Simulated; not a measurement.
# ZnO (P6_3mc): Li_Zn-H, q = 0, part 2 of 2

Wanted: the geometry of Li_Zn-H at charge 0 in ZnO (P6_3mc), and the states that it brings. We take a cell of 96 host atoms with 1 Li put on a site of the host and 1 H added.

Plane-wave PAW DFT, PBE; relaxation and single points of a defect supercell.

So far. Step 2 (Geometry, PBE): Neighbours of the added atoms: H97: O12 0.97, Li52 2.02, Zn3 2.48 Å.

### 3. Levels and charges at this geometry

Level of this step: plane-wave PAW DFT, PBE; single point of a neutral defect supercell on the structure relaxed with PBE.

This run also reports how far each state near the gap is spread.

Input file q0.point/input.yaml:

```yaml
crystal:
  checkpoint: "../q0.relax_smeared.run"
  host: checkpoint
basis:
  ecutwfc: 420
  xc_grid: 2
hamiltonian:
  xc: pbe
kpoints:
  mp_grid: { grid: [1, 1, 1] }
scf:
  occupations: { method: fermi_dirac, width: 0.01 }
  max_iter: 80
output:
  forces: true
  eigenvalues: true
  charged_corrections:
    epsilon: [5.21, 5.21, 5.27]
    static_epsilon: [10.55, 10.55, 11.59]
    defect_position: [0.5, 0.333333, 0.499225]
  eigenstates: { localisation: true }
  populations: true
  band_densities: [{ bands: [v1, v1] }, { bands: [c1, c1] }]
  write_density: true
  write_potential: true
  volumetric_format: npy
checkpoint:
  read: "../q0.relax_smeared.run"
  write: "../q0.point.run"
  compress: false
  write_wavefunctions: false
  write_every: 100000
```

The run is started by

```
dft run input.yaml --threads 4 --pin off --max-ram 14131MiB --backend cpu --events-out ev --progress --plain --runs-dir out
```

Numbers of over 12 decimals in the logs are rounded to 6 here.

The log of the run:

```text
[...]
crystal.checkpoint: the structure is that of <dir>, a `relax` run, at its step 10: its result, under pbe at a charge of 0 e; 97 atoms read, 0 with a starting moment; crystal.structure_sha256 for this input is
[...]
Crystal: 97 atoms, lattice volume = 1183.109 Å³
Basis set: ecut = 420 eV, 23045 PW (Γ), exchange–correlation on 160×160×144 points (8 copies of the dense FFT grid, shifted against one another)
Bands: 525, of which v1, the nominal top of the filled ones, is band 428 counted from 1 (427 counted from 0)
Symmetry: 1 space group operations
[...]
k-points: 1
[...]
Stability of the state it starts from, as read at its close in the unpolarized treatment: not read negative (Ritz values of 1 − χ₀K, real part plus size of imaginary part, from 1.0 to 1.2, by its mixing steps under no symmetry)
[...]
SCF iter   1: F=—  HF=-183470.484840 eV  |F-HF|=—  |Δ(HF+E_count)|=         —  Δρ=1.57e-6  dr2=3.23e-8  ethr=1.20e-11  ⟨swp⟩=4.0  Hψ=1291  notcnv=0
[...]
SCF iter   2: F=-183470.484840 eV  HF=-183470.484840 eV  |F-HF|=2.91e-10  |Δ(HF+E_count)|=   1.72e-9  Δρ=6.69e-7  dr2=1.13e-8  ethr=3.78e-12  ⟨swp⟩=9.0  Hψ=3580  notcnv=0
SCF 1 converged in 2 iterations: F = -183470.484840 eV  dr2 = 1.13e-8
[...]
SCF converged after 2 iterations
Free energy (F): -183470.484840 eV
[...]
Internal energy: -183470.484840 eV  (E = F + TS)
E sigma→0 (E₀):  -183470.484840 eV
Fermi energy:    7.022881 eV
[...]
--- Forces (eV/Å), atoms counted from 1 ---
  atom   1  Zn    -0.00068941    -0.00117540    -0.00051449
  atom   2  Zn     0.00083179     0.00039691     0.00037728
  [... 9 atoms left out ...]
  atom  12  O      0.00260082     0.00344695     0.00631011
  [... 2 atoms left out ...]
  atom  15  Zn    -0.00076672    -0.00069509     0.00196022
  [... 33 atoms left out ...]
  atom  49  Zn     0.00012517    -0.00024005     0.00109038
  [... 2 atoms left out ...]
  atom  52  Li    -0.00074712    -0.00120502    -0.00296063
  [... 5 atoms left out ...]
  atom  58  O     -0.00145725     0.00067035    -0.00009761
  [... 8 atoms left out ...]
  atom  67  O      0.00244164     0.00129873     0.00267714
  [... 6 atoms left out ...]
  atom  74  Zn    -0.00017131     0.00071279     0.00161871
  [... 2 atoms left out ...]
  atom  77  Zn    -0.00004481     0.00030793    -0.00042969
  [... 5 atoms left out ...]
  atom  83  O      0.00035017    -0.00119848    -0.00049984
  [... 13 atoms left out ...]
  atom  97  H     -0.00186591    -0.00126939    -0.00312749
  max |Σ_I F_I| component: 8.44e-5 eV/Å
--- Band table (eV) ---
[...]
--- Löwdin populations: 97 sites ---
  site symbol       q [e]
     0     Zn     10.5767
     1     Zn     10.5774
  [... 9 atoms left out ...]
    11      O      6.9750
  [... 2 atoms left out ...]
    14     Zn     10.5756
  [... 33 atoms left out ...]
    48     Zn     10.5768
  [... 2 atoms left out ...]
    51     Li      2.3036
  [... 5 atoms left out ...]
    57      O      7.2495
  [... 8 atoms left out ...]
    66      O      7.2516
  [... 6 atoms left out ...]
    73     Zn     10.5768
  [... 2 atoms left out ...]
    76     Zn     10.5762
  [... 5 atoms left out ...]
    82      O      7.2495
  [... 13 atoms left out ...]
    96      H      0.6463
  spilling = 0.009613 (of n_electrons = 856.000000)
--- Band densities, each state counted as filled ---
  window                                       electrons  max residual (eV)  cut levels
  bands: [v1, v1]                               2.000000             2.4e-9           0
  bands: [c1, c1]                               2.000000             1.7e-5           0
```

It took 18 s on 4 threads of Arm Neoverse V1, shared host; peak memory 1.9 GiB; 70 s of CPU time.

From eigenstates.tsv, first k-point; energies on the run's zero. The participation number counts the atoms that a state is spread over, of 97; bands count from 0.

| spin | band | energy (eV) | occupation | participation | largest share on | share |
| --- | --- | --- | --- | --- | --- | --- |
| both | 422 | 6.242 | 2.00 | 42.9 | O36 | 0.04 |
| both | 423 | 6.275 | 2.00 | 43.7 | O67 | 0.04 |
| both | 424 | 6.277 | 2.00 | 45.9 | O67 | 0.04 |
| both | 425 | 6.544 | 2.00 | 76.4 | O58 | 0.02 |
| both | 426 | 6.619 | 2.00 | 79.7 | O23 | 0.02 |
| both | 427 | 6.621 | 2.00 | 79.0 | O67 | 0.02 |
| both | 428 | 7.419 | 0.00 | 95.4 | Zn37 | 0.01 |
| both | 429 | 9.990 | 0.00 | 77.9 | Zn3 | 0.02 |
| both | 430 | 10.024 | 0.00 | 77.4 | Zn64 | 0.02 |
| both | 431 | 10.320 | 0.00 | 64.0 | Zn30 | 0.03 |
| both | 432 | 10.360 | 0.00 | 63.1 | Zn15 | 0.03 |

Under PBE at the zone centre alone, the highest filled state is spread over 79 of 97 atoms, and the lowest empty one, 0.80 eV above it, is spread over 95 of 97 atoms.

Löwdin populations of the atoms near the centre, and their excess over far atoms of the same element, which can also hold differences between inequivalent host sites (the log counts sites from 0):

| atom | distance from the centre (Å) | electrons | excess |
| --- | --- | --- | --- |
| Li52 | 0.78 | 2.304 | - |
| H97 | 1.24 | 0.646 | - |
| O83 | 1.99 | 7.249 | 0.000 |
| O58 | 1.99 | 7.249 | 0.000 |
| O67 | 2.03 | 7.252 | 0.002 |
| O12 | 2.21 | 6.975 | -0.274 |
| Zn74 | 3.20 | 10.577 | -0.002 |
| Zn49 | 3.20 | 10.577 | -0.002 |

Smooth density of the highest filled band in the ac plane at fractional y = 0.333, through the centre, with atoms of Zn and O and Li and H within 0.45 Å of it.

Values in units of 1e-2 Å⁻³, 13 rows by 16 columns, each cell a mean:
```
0.7 0.0 0.0 0.0 0.0 0.7 0.0 0.3 0.9 0.0 0.0 0.0 0.0 0.9 0.0 0.2
0.0 0.0 0.0 0.0 0.0 0.0 0.0 0.0 0.0 0.0 0.0 0.0 0.0 0.0 0.0 0.0
0.0 0.0 0.0 0.0 0.0 0.6 0.1 0.0 0.0 0.0 0.0 0.0 0.0 0.8 0.0 0.0
0.4 0.0 0.0 0.0 0.1 1.8 0.1 0.2 0.6 0.0 0.0 0.0 0.2 2.0 0.0 0.1
0.2 0.0 0.0 0.0 0.0 0.0 0.0 0.1 0.2 0.0 0.0 0.0 0.0 0.0 0.0 0.1
0.1 0.0 0.0 0.0 0.0 0.0 0.0 0.0 0.0 0.0 0.0 0.0 0.0 0.0 0.0 0.1
1.4 0.0 0.0 0.0 0.0 0.0 0.0 0.0 0.0 0.0 0.0 0.0 0.0 0.1 0.0 0.7
0.0 0.0 0.0 0.0 0.0 0.2 0.0 0.0 0.0 0.0 0.0 0.0 0.0 0.5 0.0 0.0
0.0 0.0 0.0 0.0 0.0 0.0 0.0 0.0 0.0 0.0 0.0 0.0 0.0 0.0 0.0 0.0
0.0 0.0 0.0 0.0 0.1 1.4 0.1 0.0 0.0 0.0 0.0 0.0 0.2 2.4 0.1 0.0
0.5 0.0 0.0 0.0 0.1 0.5 0.0 0.3 0.7 0.0 0.0 0.0 0.0 0.2 0.0 0.2
0.0 0.0 0.0 0.0 0.0 0.0 0.0 0.0 0.0 0.0 0.0 0.0 0.0 0.0 0.0 0.0
1.3 0.0 0.0 0.0 0.0 0.0 0.0 0.8 1.5 0.0 0.0 0.0 0.0 0.0 0.0 0.8
```
Columns run along a (11.4 Å), rows up along c (10.6 Å). Atoms in or near the plane, at fractional coordinates: Zn at (0.33, 0.23), Zn at (0.00, 0.50), O at (0.00, 0.19), O at (0.32, 0.43), Zn at (0.34, 0.75), Zn at (0.00, 0.00), O at (0.00, 0.69), O at (0.33, 0.94), Zn at (0.83, 0.25), Li at (0.56, 0.53), O at (0.50, 0.19), O at (0.83, 0.44), Zn at (0.83, 0.75), Zn at (0.50, 0.00) and more.

Smooth density of the lowest empty band in the ac plane at fractional y = 0.333, through the centre, with atoms of Zn and O and Li and H within 0.45 Å of it.

Ten steps, logarithmic in the rise over the least value, from '_' (-0.23 × 1e-2 Å⁻³) to '@' (4.05 × 1e-2 Å⁻³), each cell a mean:
```
--==++++++++++====**%%##++======--==++++++++++====++####++======
++++++++==========**%%##++==++++++++++++==========++%%%%++====++
++++++++============++========++++++++==============++++======++
++++++++++++++++++======================++++++++============++++
======++++++++++++++====++==============++++++++++++====++++====
========++++++++**++====++====****++====++++++++++==..::========
%%**====++++++++++++========++@@@@##======++++++++++----======##
%%**==========++++++++++++====**##++==========++++++++++++==++##
++==============++++++++++================++++++++++++++++====++
======++++++++++++++++++++++==============++++++++++++++++======
==++++++++++++++==========++++======++====++++++==========++++==
__==++++++++++============++++++====++====++++++============++--
--==++++++========**##**==++++++==========++++====++####++======
++++++++==========**%%##====++++++================++##%%**====++
++++++============++++++====++++++==================++++======++
++++++++++++==========================++++++++++++==========++++
======++++++++++++++====++++==========++++++++++++++====++++====
========++++++++++++--==++============++++++++++++==..::========
%%**====++++++++++==----======####++====++++++++++++----======##
%%**========++++++++==++++==++%%%%**==========++++++++++++==++##
++========++++++++++++++++====++**==============++++++++++====++
======++++++++++++++++++++============++++++++++++++++++++======
==++++++++++++++==========++++====++++++++++++++==========++++==
__==++++++++++==============++--__==++++++++++++============++--
```
Columns run along a (11.4 Å), rows up along c (10.6 Å). Atoms in or near the plane, at fractional coordinates: Zn at (0.33, 0.23), Zn at (0.00, 0.50), O at (0.00, 0.19), O at (0.32, 0.43), Zn at (0.34, 0.75), Zn at (0.00, 0.00), O at (0.00, 0.69), O at (0.33, 0.94), Zn at (0.83, 0.25), Li at (0.56, 0.53), O at (0.50, 0.19), O at (0.83, 0.44), Zn at (0.83, 0.75), Zn at (0.50, 0.00) and more.

Valence density in the ac plane at fractional y = 0.333, through the centre, with atoms of Zn and O and Li and H within 0.45 Å of it. It is the smooth field of the valence electrons, not physical close to the nuclei.

Ten steps, logarithmic in the rise over the least value, from '_' (0 e/Å³) to '@' (29 e/Å³), each cell a mean:
```
%%++::__________::==**++==::--##%%**::__________::==****==::--##
--::..__________::++****==::..::--::..__________::++****==::..::
________________..--====--..____________________..--====--..____
__________________..::::..________________________..::::..______
________________..::====--..____________________..--++==::..____
--::..__________..++@@@@**::::----::..__________::**@@@@++::..::
**==::__________..==%%%%++::--++**++::..________..++%%%%==::--++
**++::____________..----::..--****++::..__________::----::::==**
==--..____________________..::====--..____________________..::==
::....________________________........______________________..::
++--..__________________________..==**--__________________..::==
@@**::__________..::::::....____..++**==________..::----::::==%%
%%++::________..::++++====--..____..::..________::==****==::==##
--::..________..--****++==::____________________::++****==::..--
________________::==++==::..____________________..--====--..____
________________..::::::..________________________..::::..______
________________..::----..______________________..--++++::..____
--::..__________..++%%%%==....::--::..__________::**@@@@++::..::
**==::__________::**@@@@++::--++**==::__________::++%%%%==::--++
**++::__________..--++==::::==****++::____________..--::..::==**
==--..______________........::====--..____________________..::==
::....______________________..::::..________________________..::
++--..______________________::==++--..____________________..::==
@@**::__________..::::::::..==%%@@##::__________..::::::::..==%%
```
Columns run along a (11.4 Å), rows up along c (10.6 Å). Atoms in or near the plane, at fractional coordinates: Zn at (0.33, 0.23), Zn at (0.00, 0.50), O at (0.00, 0.19), O at (0.32, 0.43), Zn at (0.34, 0.75), Zn at (0.00, 0.00), O at (0.00, 0.69), O at (0.33, 0.94), Zn at (0.83, 0.25), Li at (0.56, 0.53), O at (0.50, 0.19), O at (0.83, 0.44), Zn at (0.83, 0.75), Zn at (0.50, 0.00) and more.

From the caveats of place-levels on the PBE run of this state at the zone centre alone, each cut to its opening words:

- charge 0: its only k-point is the zone centre, where a defect's energies can be off by tenths of an eV or more
- charge 0: its displacements don't fall off away from the defect: farther atoms stand 0.015 Å off the host's places

### 4. Summary of results

| Item | Value |
| --- | --- |
| charge | 0 |
| total moment | none, the run has no spin polarisation |
| energy gained in the first finished relaxation of this state as set up | 5.19 eV, from the start as set up |
| largest displacement from the places given at the start | 0.78 Å |
| atoms nearest to the centre | Li 0.78, H 1.24, O 1.99, O 1.99, O 2.03, O 2.21 Å |
| highest filled state at the first k-point | spread over 79 of 97 atoms |
| lowest empty state at the first k-point | 0.80 eV above it, spread over 95 of 97 atoms |

What this shows: At charge 0 the cell relaxes by 5.19 eV from its start (a figure that depends in part on that start) in its first finished relaxation; after the last one (PBE) atoms stand up to 0.78 Å from the places given at the start; at the first k-point the highest filled state is spread over 79 of 97 atoms and the lowest empty one lies 0.80 eV above it. place-levels (PBE) holds charge 0 at 0 μB (lowest) and 2 μB (0.78 eV over the lowest). The energy fell by 5.193 eV from the randomly displaced start; against the sites as typed, Li52 ends farthest off, by 0.78 Å. Limits: sampling at the zone centre alone can move energies of charged and open-shell states by tenths of an eV or more in cells of this size; PBE makes the gap too small and tends to spread out bound carriers.

[Logs are printed without paths, hosts, clocks, repeated set-up lines and the standing remarks that a program may print on its own settings, such as how far it seeks lower states.]

[Hosts, paths, dates, database ids (printed as entryN), source tags and the programs' standing remarks are cut or masked in the printed files.]

[A defect's name tells the site on which it was built; relaxed atoms can leave that site.]

[For some hosts the program warned that the k-mesh of the response run may be too coarse for force constants and the static dielectric constant; such warnings are not shown here.]
